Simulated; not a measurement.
# Direct or indirect: AgBr (Fm-3m)

```cif
data_structure
_symmetry_space_group_name_H-M 'P 1'
_symmetry_Int_Tables_number 1
_cell_length_a 4.0590
_cell_length_b 4.0590
_cell_length_c 4.0590
_cell_angle_alpha 60.000
_cell_angle_beta 60.000
_cell_angle_gamma 60.000
_cell_volume 47.29
loop_
_atom_site_label
_atom_site_type_symbol
_atom_site_fract_x
_atom_site_fract_y
_atom_site_fract_z
_atom_site_occupancy
Ag1 Ag 0.00000 0.00000 0.00000 1
Br1 Br 0.50000 0.50000 0.50000 1
```

Method: PBE, independent particles, without spin-orbit coupling, line width 0.1 eV (Gaussian). The band structure gives a fundamental gap of 0.67 eV. The spectrum of vertical transitions near the edge:

```csv
E (eV),"Im ε, E ∥ xyz"
0.18,0.00
0.36,0.00
0.54,0.00
0.72,0.00
0.90,0.00
1.08,0.00
1.26,0.00
1.44,0.00
1.62,0.00
1.80,0.00
1.98,0.00
2.16,0.00
2.34,0.00
2.52,0.12
2.70,1.29
2.88,2.02
3.06,2.43
3.24,2.76
3.42,3.06
3.60,3.42
3.78,5.12
```

Question: Is the gap direct or indirect, and about where do vertical transitions set in?

Answer: Indirect, by the band path, whose least direct gap is 2.61 eV. The curves fit this: they stay near zero above 0.67 eV and rise only from about 2.6 eV, though a forbidden direct transition would look alike. Lines are broadened by 0.1 eV, which spreads the edge, and phonons, which would give weak absorption from the fundamental gap up, are left out.

Wall times of the underlying runs (PBE, AgBr, 2 atoms, k-mesh 7×7×7, cutoff 420 eV), all on 4 threads of Intel Xeon 6975P-C (Granite Rapids), shared host:

| run | dense mesh | wall time |
| --- | --- | --- |
| SCF and bands | – | 0.53 s |
| SCF and optical response | 10×10×10 | 5.8 s |

[Logs are printed without paths, hosts, clocks, repeated set-up lines and the standing remarks that a program may print on its own settings, such as how far it seeks lower states.]
